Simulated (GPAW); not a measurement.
**BaF2 (Fm-3m): refractive index against wavelength**

The refractive index of BaF2 (Fm-3m) below the direct gap (6.86 eV on the mesh) is read from one computed spectrum, n = √(Re ε).

Cell: a, b, c = 4.384, 4.384, 4.384 Å (primitive vectors), 3 atoms.

Method: GPAW 26.7.0, PBE, RPA, k-mesh 8×8×8, local fields up to 50 eV, Lorentzian half width 0.15 eV.

Launch of the response step: `OMP_NUM_THREADS=1 python df.py`. The run took 51 s, its band step included, on 1 thread of Arm Neoverse V2 (shared host).

| wavelength (nm) | photon energy E (eV) | n |
| --- | --- | --- |
| 633 | 1.959 | 1.5083 |
| 532 | 2.331 | 1.5131 |
| 450 | 2.755 | 1.5199 |
| 405 | 3.061 | 1.5257 |
| 365 | 3.397 | 1.5330 |
| 308 | 4.025 | 1.5500 |
| 266 | 4.661 | ? |

In the single-oscillator model n² − 1 = E₀E_d/(E₀² − E²), so 1/(n² − 1) = E₀/E_d − E²/(E₀E_d) is linear in E².

Working, on the rows shown:

| x = E² (eV²) | y = 1/(n² − 1) |
| --- | --- |
| 3.83641 | 0.784333 |
| 5.43137 | 0.775511 |
| 7.59115 | 0.763303 |
| 9.37179 | 0.753148 |
| 11.5384 | 0.740692 |
| 16.2043 | 0.713012 |

Means: x̄ = 8.9956, ȳ = 0.755. Σ(x − x̄)(y − ȳ) = -0.5759, Σ(x − x̄)² = 99.87. Slope = -0.5759 / 99.87 = -0.005766; intercept = ȳ − slope · x̄ = 0.80687. Turned back into n, the line misses the rows shown by at most 0.00027.

Q: Fill in the last column of the withheld row.

A: At x = 21.725 the line gives y = 0.6816, that is 1.5707. The run gave 1.5727, so the extrapolation is off by 0.002, 3 % of the range in the table.

Refitted with all rows, the slope is -0.005898 and the intercept 0.80789. These give E₀ = √(intercept/−slope) = 11.70 eV and E_d = E₀/intercept = 14.5 eV; E₀ is 1.7 times the direct gap. The electronic limit at long wavelengths, without lattice vibrations, is n = √(1 + 1/intercept) = 1.496. Excitons are left out; PBE gaps are as a rule too small. The values come from a sum over the points of one k-mesh and carry its error, which grows as the direct gap shrinks. This version of GPAW has incomplete matrix elements in the optical limit, which can lower ε − 1 by up to a tenth where first-row anions or d states rule. Spin-orbit coupling is left out.
